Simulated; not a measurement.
**Do the potentials matter for GW? Ge2Sb2Te5 (P-3m1) at Γ**

Aim: G0W0 levels of Ge2Sb2Te5 (P-3m1) at Γ with PAW set soft_1, hard PAW and norm-conserving data.

Main program and level: unnamed code; G0W0 on PBE, plane waves, several kinds of atomic data.

## Step 1: Starting point

Symmetry: P-3m1, No. 164, trigonal system. Conventional cell: a = 4.294 Å, b = 4.294 Å, c = 17.101 Å, α = 90.00°, β = 90.00°, γ = 120.00°. Nearest to Ge lie 6 Te at 3.00 to 3.04 Å. Nearest to Sb lie 6 Te at 3.01 to 3.20 Å. Nearest to Te lie 6 Ge at 3.04 Å. Nearest to Te lie 3 Ge at 3.00 Å and 3 Sb at 3.20 Å. Nearest to Te lie 3 Sb at 3.01 Å. Farther neighbours and most contacts between anions are not listed.

The cell and positions are those that the Materials Project relaxed with its own functionals (PBE, PBE+U or r2SCAN), kept fixed. Spin-orbit coupling is left out unless a step names it.

## Step 2: PAW set soft_1 data

Now the one-shot GW correction: screening in the RPA, then the self-energy of the levels asked for. This step takes PAW set soft_1 files.

This step: G0W0 on PBE, plane waves, PAW; PAW set soft_1.

Contents of input.yaml:

```yaml
crystal:
  lattice:
    - [4.2940644248, 0.0, 0.0]
    - [-2.1470322124, 3.7187688774, 0.0]
    - [0.0, 0.0, 17.101346]
  atoms:
    - { symbol: Ge, position: [0.33333333, 0.66666667, 0.897105] }
    - { symbol: Ge, position: [0.66666667, 0.33333333, 0.102895] }
    - { symbol: Sb, position: [0.0, 0.0, 0.679932] }
    - { symbol: Sb, position: [0.0, 0.0, 0.320068] }
    - { symbol: Te, position: [0.0, 0.0, 0.0] }
    - { symbol: Te, position: [0.66666667, 0.33333333, 0.798458] }
    - { symbol: Te, position: [0.33333333, 0.66666667, 0.201542] }
    - { symbol: Te, position: [0.33333333, 0.66666667, 0.580108] }
    - { symbol: Te, position: [0.66666667, 0.33333333, 0.419892] }
kpoints:
  mp_grid: { grid: [3, 3, 1] }
hamiltonian:
  xc: pbe
  pseudopotentials: { kind: paw, paw: { folder: soft_1 } }
scf:
  occupations: { method: fixed }
gw:
  n_empty_bands: 1027
  ecut_chi: 140.0
  qp_bands: [v6, c3]
  qp_kpoints: [[0, 0, 0]]
  screening: { model: contour_deformation }
```

Started as:

```
$ dft run input.yaml --threads 2 --pin off --max-ram 92160MiB --backend cuda --events-out ev --progress --plain --runs-dir out --devices 1 --max-vram 13GiB
```

Numbers of over 12 decimals in the logs are rounded to 6 here.

What it wrote:

```text
GPUs: using 1 of 1 available (devices: 1).
Engine: dft, x86_64-unknown-linux-gnu
Pseudopotentials: kind: paw
Pseudopotential: Ge, paw, valence charge 14, recommended cutoff 420 eV (normal), soft_1/Ge.paw
Pseudopotential: Sb, paw, valence charge 15, recommended cutoff 420 eV (normal), soft_1/Sb.paw
Pseudopotential: Te, paw, valence charge 16, recommended cutoff 420 eV (normal), soft_1/Te.paw
Functional definition: PBE
  parameter kappa = 0.804
  parameter beta = 0.066725
  exchange = pbe_x(kappa = kappa, mu = beta*pi^2/3)
  correlation = pbe_c(beta = beta)
device memory: the entry about to start is reckoned to put 3.2 GiB on a device that reports 35.8 GiB free (of which the cap on the GPU budget leaves the run 13.0 GiB)
GPU FFT provider: cuFFT
GPU libraries: cuBLAS 13.8.2, cuFFT 12.4.0, cuSOLVER 12.3.4
Crystal: 9 atoms, lattice volume = 273.085 Å³
Basis set: ecut = 420 eV, 5295 PW (Γ)
Bands: 83, of which v1, the nominal top of the filled ones, is band 69 counted from 1 (68 counted from 0)
Symmetry: 12 space group operations
Space group: P-3m1 (ITA 164), of the structure as read, at distance tolerance 6.5e-5 Å
k-points: 3 of 9
Non-local potential: Ge, projectors of the file, l = 0: 2, l = 1: 2, l = 2: 3, l = 3: 1
Non-local potential: Sb, projectors of the file, l = 0: 2, l = 1: 2, l = 2: 2, l = 3: 1
Non-local potential: Te, projectors of the file, l = 0: 2, l = 1: 2, l = 2: 2, l = 3: 1
PAW form: soft (Blöchl's): semilocal exchange-correlation on the pseudo side does not see the compensation charge
PAW one-centre angular grid: Ge, 590 points (default); XC on 64 Gauss nodes
PAW one-centre angular grid: Sb, 590 points (default); XC on 64 Gauss nodes
PAW one-centre angular grid: Te, 590 points (default); XC on 64 Gauss nodes
Initial density: superposition of atomic densities (chi_scale 0.1, normalization cell, long waves kept (reshape's long-wave potential 0.31 eV rms))
Initial wavefunctions: pseudopotential atomic-orbital guess
GPU buffer pool allocated for 108000 grid points (all kernels)
GPU transforms: local potential and band sums: pruned to the plane-wave sphere, on 30×30×120
Functional: x = pbe(κ = 0.804, μ = 0.219515), c = pbe(β = 0.066725)
SCF iter   1: F=—  HF=-56460.949473 eV  |F-HF|=—  |Δ(HF+E_count)|=         —  Δρ=1.53e-2  dr2=1.19e1  ethr=3.10e-3  ⟨swp⟩=4.7  Hψ=799  notcnv=0  defer=34
preconditioner: auto → Resta (q_TF=auto, 2.435 Å⁻¹)  ε∞=4.6  [insulator: Δε(μ)=0.115 eV  Ē_g=8.247 eV  n_scr=66 (ndim 8)  ℏωp=15.6 eV  f_vac=0.005  ε∞_Penn≈4.6]
SCF iter   2: F=—  HF=-56461.458995 eV  |F-HF|=—  |Δ(HF+E_count)|=   5.10e-1  Δρ=1.68e-2  dr2=2.28e1  ethr=3.10e-3  ⟨swp⟩=3.0  Hψ=333  notcnv=0  defer=30
SCF iter   3: F=—  HF=-56460.399106 eV  |F-HF|=—  |Δ(HF+E_count)|=    1.06e0  Δρ=8.49e-3  dr2=6.85e-1  ethr=3.10e-3  ⟨swp⟩=2.7  Hψ=283  notcnv=0  defer=34
SCF iter   4: F=—  HF=-56460.368687 eV  |F-HF|=—  |Δ(HF+E_count)|=   3.04e-2  Δρ=3.79e-3  dr2=5.06e-2  ethr=4.96e-4  ⟨swp⟩=2.3  Hψ=296  notcnv=0  defer=36
SCF iter   5: F=—  HF=-56460.378204 eV  |F-HF|=—  |Δ(HF+E_count)|=   9.52e-3  Δρ=2.21e-3  dr2=3.72e-2  ethr=3.67e-5  ⟨swp⟩=3.0  Hψ=300  notcnv=0  defer=36
SCF iter   6: F=—  HF=-56460.371879 eV  |F-HF|=—  |Δ(HF+E_count)|=   6.32e-3  Δρ=1.06e-3  dr2=8.74e-3  ethr=2.70e-5  ⟨swp⟩=3.0  Hψ=305  notcnv=0  defer=36
SCF iter   7: F=—  HF=-56460.370665 eV  |F-HF|=—  |Δ(HF+E_count)|=   1.21e-3  Δρ=2.94e-4  dr2=6.11e-4  ethr=6.33e-6  ⟨swp⟩=2.7  Hψ=271  notcnv=0  defer=36
SCF iter   8: F=—  HF=-56460.370667 eV  |F-HF|=—  |Δ(HF+E_count)|=   1.97e-6  Δρ=9.18e-5  dr2=5.54e-5  ethr=4.43e-7  ⟨swp⟩=2.0  Hψ=306  notcnv=0  defer=33
SCF iter   9: F=—  HF=-56460.370673 eV  |F-HF|=—  |Δ(HF+E_count)|=   6.11e-6  Δρ=6.31e-5  dr2=2.54e-5  ethr=4.01e-8  ⟨swp⟩=2.0  Hψ=348  notcnv=0  defer=21
SCF iter  10: F=—  HF=-56460.370670 eV  |F-HF|=—  |Δ(HF+E_count)|=   3.05e-6  Δρ=1.01e-5  dr2=3.59e-7  ethr=1.84e-8  ⟨swp⟩=2.0  Hψ=333  notcnv=0  defer=21
SCF iter  11: F=-56460.370670 eV  HF=-56460.370670 eV  |F-HF|=4.59e-8  |Δ(HF+E_count)|=   3.12e-7  Δρ=3.46e-6  dr2=3.43e-8  ethr=7.25e-11  ⟨swp⟩=14.3  Hψ=1305  notcnv=0
SCF 1 converged in 11 iterations: F = -56460.370670 eV  dr2 = 3.43e-8
[...]
device memory: the entry about to start is reckoned to put 3.9 GiB on a device that reports 35.8 GiB free (of which the cap on the GPU budget leaves the run 13.0 GiB)
NSCF: frozen V_eff on 3 k-points
[...]
device memory: the entry about to start is reckoned to put 6.2 GiB on a device that reports 35.8 GiB free (of which the cap on the GPU budget leaves the run 13.0 GiB)
NSCF: frozen V_eff on 3 k-points
G₀W₀ screening: q 1/3
[... further progress lines ...]
device memory: the entry about to start is reckoned to put 1.4 GiB on a device that reports 43.1 GiB free (of which the cap on the GPU budget leaves the run 13.0 GiB)
NSCF: frozen V_eff on 1 k-points
device memory: the entry about to start is reckoned to put 1.4 GiB on a device that reports 42.4 GiB free (of which the cap on the GPU budget leaves the run 13.0 GiB)
NSCF: frozen V_eff on 1 k-points
device memory: the entry about to start is reckoned to put 1.4 GiB on a device that reports 42.4 GiB free (of which the cap on the GPU budget leaves the run 13.0 GiB)
NSCF: frozen V_eff on 1 k-points
device memory: the entry about to start is reckoned to put 1.4 GiB on a device that reports 42.4 GiB free (of which the cap on the GPU budget leaves the run 13.0 GiB)
NSCF: frozen V_eff on 1 k-points
SCF converged after 11 iterations
Free energy (F): -56460.370670 eV
Harris-Foulkes:  -56460.370670 eV  (|F-HF|=4.59e-8)
Internal energy: -56460.370670 eV  (E = F + TS)
E sigma→0 (E₀):  -56460.370670 eV
Fermi energy:    9.233465 eV
--- Per-component energies (eV) ---
  E_band       = -1933.200520
  E_kinetic    = 1361.910522
  E_local      = -15941.156678  (includes V_loc(G=0)·N_el)
  E_nonlocal   = 1527.706003
  E_hartree    = 7588.581192
  E_xc         = -953.757213
  E_vxc        = -820.651999  (∫ρ·V_xc dr)
  E_paw        = -36448.021038  (= ΣΔE_a)
  E_vpaw       = -3238.172329  (= ΣTr[D̂ρ^β])
  E_aug_tail   = 0.000744  (compensation charges beyond the density's cutoff)
  E_ewald      = -13595.634202
  E_smearing   = -0.000000  (= −TS)
  E_closure    = 0.000000  (closes the sum)
  Σ components = -56460.370670   (vs F -56460.370670, Δ=0.00e0)
--- Band table (eV) ---
  k-point 0: bands = [... 65 lower, 7.9578, 8.0985, 8.3879, 9.2335, 9.5066, 9.5066, 9.5546, 10.1565, ... 10 higher]
  k-point 1: bands = [... 65 lower, 7.3631, 7.8685, 8.0572, 8.4468, 10.0840, 10.1647, 10.5627, 10.7327, ... 10 higher]
  k-point 2: bands = [... 65 lower, 6.9006, 8.4500, 8.4500, 8.5594, 9.9328, 9.9328, 10.1789, 11.9116, ... 10 higher]
--- G₀W₀: contour deformation, 8 samples at zero and on the imaginary axis and 1 off it, 9 q-points, 1027 empty bands' worth ---
  eigenvalues of the whole cell's RPA ε∞ on this k-mesh (on a slab, of 1 + 4πα/V) = 79.0285, 618.4784, 618.4784; static W/v taken at q = 0 is -0.000481
  bands read: the sum over 1096 bands ends inside a degenerate multiplet in 1 slot, whose members it reads at an even weight; the widest, k=0: bands 1096 to 1097 (counted from 1) at 1/2 each
    ik  band        ε_KS         Σx   Σc(E_QP)       V_xc       Z   E_QP_lin       E_QP  E_QP is
     0    64      7.6578   -15.2864     1.4300   -13.4944  0.7174     7.2889     7.2958  root
     0    65      7.9578   -15.4671     1.3701   -13.7284  0.7228     7.5821     7.5891  root
     0    66      7.9578   -15.4671     1.3701   -13.7284  0.7228     7.5821     7.5891  root
     0    67      8.0985   -14.8473     0.4343   -14.1676  0.7325     7.8515     7.8532  root
     0    68      8.3879   -14.7651     0.5070   -13.9860  0.7341     8.1148     8.1158  root
     0    69      9.2335   -14.8265     0.2591   -14.2929  0.7357     8.9578     8.9591  root
     0    70      9.5066    -9.3143    -3.3900   -12.5013  0.7360     9.3048     9.3037  root
     0    71      9.5066    -9.3143    -3.3900   -12.5013  0.7360     9.3048     9.3037  root
     0    72      9.5546    -9.2037    -3.6010   -12.6184  0.7432     9.3693     9.3684  root
```

Wall time 19 s (1 × NVIDIA H100 80GB HBM3 (shared by 6 runs) with 2 threads of AMD EPYC 7R13 (Zen 3), shared host); peak memory 1.9 GiB; 17 s of CPU time.

In the SCF lines HF is the Harris–Foulkes energy and dr2 the Hartree energy of the density residual, in eV; the loop may stop once dr2 is under the threshold and the program's other checks hold. Hψ counts applications of the Hamiltonian.

This step gave:

```
bands summed                                 : 1096
RPA ε∞ on this mesh (eigenvalues)            : 79.03, 618.5, 618.5
plane waves in the screening matrix          : 999
q-points in the mesh                         : 9
least direct G0W0 gap on the computed points : 0.3447 eV
```

## Step 3: Hard PAW data

This step: G0W0 on PBE, plane waves, PAW.

Edit input.yaml of step 2 so:

```diff
@@ -19,3 +19,3 @@
   xc: pbe
-  pseudopotentials: { kind: paw, paw: { folder: soft_1 } }
+  pseudopotentials: { kind: paw, source: dft }
 scf:
```

What it wrote:

```text
GPUs: using 1 of 1 available (devices: 1).
[...]
GPU FFT provider: cuFFT
GPU libraries: cuBLAS 13.8.2, cuFFT 12.4.0, cuSOLVER 12.3.4
Crystal: 9 atoms, lattice volume = 273.085 Å³
Basis set: ecut = 820 eV, 14497 PW (Γ)
Bands: 90, of which v1, the nominal top of the filled ones, is band 75 counted from 1 (74 counted from 0)
Symmetry: 12 space group operations
[...]
k-points: 3 of 9
[...]
GPU buffer pool allocated for 324000 grid points (all kernels)
[...]
SCF iter   1: F=—  HF=-62029.052822 eV  |F-HF|=—  |Δ(HF+E_count)|=         —  Δρ=1.57e-2  dr2=1.32e1  ethr=3.10e-3  ⟨swp⟩=5.0  Hψ=911  notcnv=0  defer=35
[...]
SCF iter  12: F=-62028.395292 eV  HF=-62028.395292 eV  |F-HF|=3.09e-8  |Δ(HF+E_count)|=   1.99e-7  Δρ=2.83e-6  dr2=5.48e-8  ethr=6.67e-11  ⟨swp⟩=17.3  Hψ=1700  notcnv=0
SCF 1 converged in 12 iterations: F = -62028.395292 eV  dr2 = 5.48e-8
[...]
NSCF: frozen V_eff on 3 k-points
[...]
WARN: eigensolver did not converge (k=0): 3 band(s) unlocked after 6 eigensolves, warm-restarted (20 sweeps on the last) at ethr=3.63e-11 eV (storage-precision floor; scheduled 1.00e-12 eV) (lowest unlocked band 1104, counted from 0; max residual 7.89e-3 eV among the unlocked bands, 7.89e-3 eV over every band; other slots of this pass that fall short are told together in one closing line; warning suppressed until the next SCF loop or pass starts)
G₀W₀ screening: q 1/3
[... further progress lines ...]
[...]
SCF converged after 12 iterations
Free energy (F): -62028.395292 eV
[...]
Internal energy: -62028.395292 eV  (E = F + TS)
E sigma→0 (E₀):  -62028.395292 eV
Fermi energy:    10.220228 eV
[...]
--- Band table (eV) ---
  k-point 0: bands = [... 71 lower, 8.9443, 9.0856, 9.3750, 10.2202, 10.4936, 10.4936, 10.5412, 11.1432, ... 11 higher]
  k-point 1: bands = [... 71 lower, 8.3496, 8.8551, 9.0439, 9.4337, 11.0710, 11.1515, 11.5492, 11.7195, ... 11 higher]
  k-point 2: bands = [... 71 lower, 7.8872, 9.4369, 9.4369, 9.5463, 10.9196, 10.9196, 11.1657, 12.8983, ... 11 higher]
[...]
band pass: the eigensolver left bands unlocked in 1 slot; of largest residual, k=0: 2 bands unlocked, the lowest band 1105 (counted from 1), max residual 7.89e-3 eV over all its bands; `*` marks the rows of those k-points, and any row can be off: every row's sums read bands of every k-point
[...]
0    70      8.6443   -15.2785     1.4113   -13.4854  0.7172     8.2562     8.2625  root *
     0    71      8.9443   -15.4617     1.3491   -13.7213  0.7229     8.5462     8.5529  root *
     0    72      8.9443   -15.4617     1.3491   -13.7213  0.7229     8.5462     8.5529  root *
     0    73      9.0856   -14.8432     0.4186   -14.1621  0.7324     8.8214     8.8233  root *
     0    74      9.3750   -14.7621     0.4983   -13.9815  0.7341     9.0901     9.0928  root *
     0    75     10.2202   -14.8223     0.2418   -14.2865  0.7357     9.9236     9.9263  root *
     0    76     10.4936    -9.3059    -3.3971   -12.4910  0.7359    10.2828    10.2816  root *
     0    77     10.4936    -9.3059    -3.3971   -12.4910  0.7359    10.2828    10.2816  root *
     0    78     10.5412    -9.2016    -3.6080   -12.6145  0.7431    10.3472    10.3462  root *
```

Run time: 27 s. Hardware: 1 × NVIDIA H100 80GB HBM3 (shared by 6 runs) with 2 threads; peak memory 3 GiB.

This step gave:

* bands summed: 1102
* RPA ε∞ on this mesh (eigenvalues): 79.06, 617.4, 617.4
* plane waves in the screening matrix: 999
* q-points in the mesh: 9
* least direct G0W0 gap on the computed points: 0.3554 eV

## Step 4: Norm-conserving data

This step: G0W0 on PBE, plane waves, norm-conserving pseudopotentials.

Edit input.yaml of step 3 so:

```diff
@@ -19,3 +19,3 @@
   xc: pbe
-  pseudopotentials: { kind: paw, source: dft }
+  pseudopotentials: { kind: nc }
 scf:
```

What it wrote:

```text
GPUs: using 1 of 1 available (devices: 1).
[...]
GPU FFT provider: cuFFT
GPU libraries: cuBLAS 13.8.2, cuFFT 12.4.0, cuSOLVER 12.3.4
Crystal: 9 atoms, lattice volume = 273.085 Å³
Basis set: ecut = 1120 eV, 23199 PW (Γ)
Bands: 83, of which v1, the nominal top of the filled ones, is band 69 counted from 1 (68 counted from 0)
Symmetry: 12 space group operations
[...]
k-points: 3 of 9
[...]
0    68      8.7721   -14.7550     0.5176   -13.9842  0.7343     8.5173     8.5189  root *
     0    69      9.6197   -14.8194     0.2715   -14.2962  0.7358     9.3667     9.3680  root *
     0    70      9.8917    -9.3066    -3.3889   -12.4978  0.7360     9.6950     9.6939  root *
     0    71      9.8917    -9.3066    -3.3889   -12.4978  0.7360     9.6950     9.6939  root *
     0    72      9.9378    -9.2041    -3.6021   -12.6242  0.7432     9.7567     9.7558  root *
[key lines of the parts left out:]
SCF converged after 11 iterations
Free energy (F): -24067.721658 eV
Fermi energy:    9.619717 eV
```

Wall time 22 s (1 × NVIDIA H100 80GB HBM3 (shared by 6 runs) with 2 threads); peak memory 3.6 GiB; 25 s of CPU time.

This step gave:

| Quantity | Value |
| --- | --- |
| bands summed | 1096 |
| RPA ε∞ on this mesh (eigenvalues) | 80.02, 623.2, 623.2 |
| plane waves in the screening matrix | 999 |
| least direct G0W0 gap on the computed points | 0.3260 eV |

## Step 5: The levels at Γ

PBE levels at Γ, in eV from the top filled level at Γ, which need not be the valence top:

```csv
band,PAW set soft_1,hard PAW,norm-conserving
v6,-1.576,-1.576,-1.576
v5,-1.276,-1.276,-1.277
v4,-1.276,-1.276,-1.277
v3,-1.135,-1.135,-1.142
v2,-0.846,-0.845,-0.848
v1,0.000,0.000,0.000
c1,0.273,0.273,0.272
c2,0.273,0.273,0.272
c3,0.321,0.321,0.318
```

G0W0 levels at Γ, in eV from the top filled level at Γ, which need not be the valence top:

```csv
band,PAW set soft_1,hard PAW,norm-conserving
v6,-1.663,-1.664,-1.671
v5,-1.370,-1.373,-1.377
v4,-1.370,-1.373,-1.377
v3,-1.106,-1.103,-1.119
v2,-0.843,-0.833,-0.849
v1,0.000,0.000,0.000
c1,0.345,0.355,0.326
c2,0.345,0.355,0.326
c3,0.409,0.420,0.388
```

Times are wall times on 1 × NVIDIA H100 80GB HBM3 (shared by 6 runs) with 2 threads of AMD EPYC 7R13 (Zen 3), shared host, good to a factor of about two.

```csv
data,cutoff (eV),plane waves,electrons,time,host memory (GiB)
PAW set soft_1,420,5295,138.0,19 s,1.9
hard PAW,820,14497,150.0,27 s,3.0
norm-conserving,1120,23199,138.0,22 s,3.6
```

## Step 6: Summary of results

- PAW set soft_1: direct gap at Γ 0.34 eV (start 0.27 eV)
- hard PAW: direct gap at Γ 0.36 eV (start 0.27 eV)
- norm-conserving: direct gap at Γ 0.33 eV (start 0.27 eV)
- settings: 3×3×1 mesh, 1027 empty bands, screening to 140 eV

What this shows: Against the hard PAW run, the direct G0W0 gap at Γ differs by −0.01 eV (PAW set soft_1) and −0.03 eV (norm-conserving), and the starting gap by −0.0003 and −0.001 eV. The largest difference in any level is −0.03 eV, for c3 on norm-conserving data. All runs share mesh, empty bands and screening cutoff, which are modest; harder data converge more slowly in bands, so part of the differences is basis error. On this mesh the RPA ε∞ passes 90, more than nearly any semiconductor shows; a coarse mesh does this where one point with a narrow direct gap carries much weight. The screening is then too strong, and the G0W0 gap should not be taken as the material's. The many-body steps are scalar-relativistic: spin-orbit coupling is not in them.

[Paths, hosts, dates, memory and timing lines, banners, echoed tables and standing remarks are left out of the program output.]

[Logs are printed without paths, hosts, clocks, repeated set-up lines and the standing remarks that a program may print on its own settings, such as how far it seeks lower states.]

[Runs of the session that timed out or met a known fault of the program may be left out.]

[Cells called generated may have been cut or substituted from an entry of the Crystallography Open Database or the Materials Project.]

[Hosts, paths, dates, database ids (printed as entryN), source tags and the programs' standing remarks are cut or masked in the printed files.]
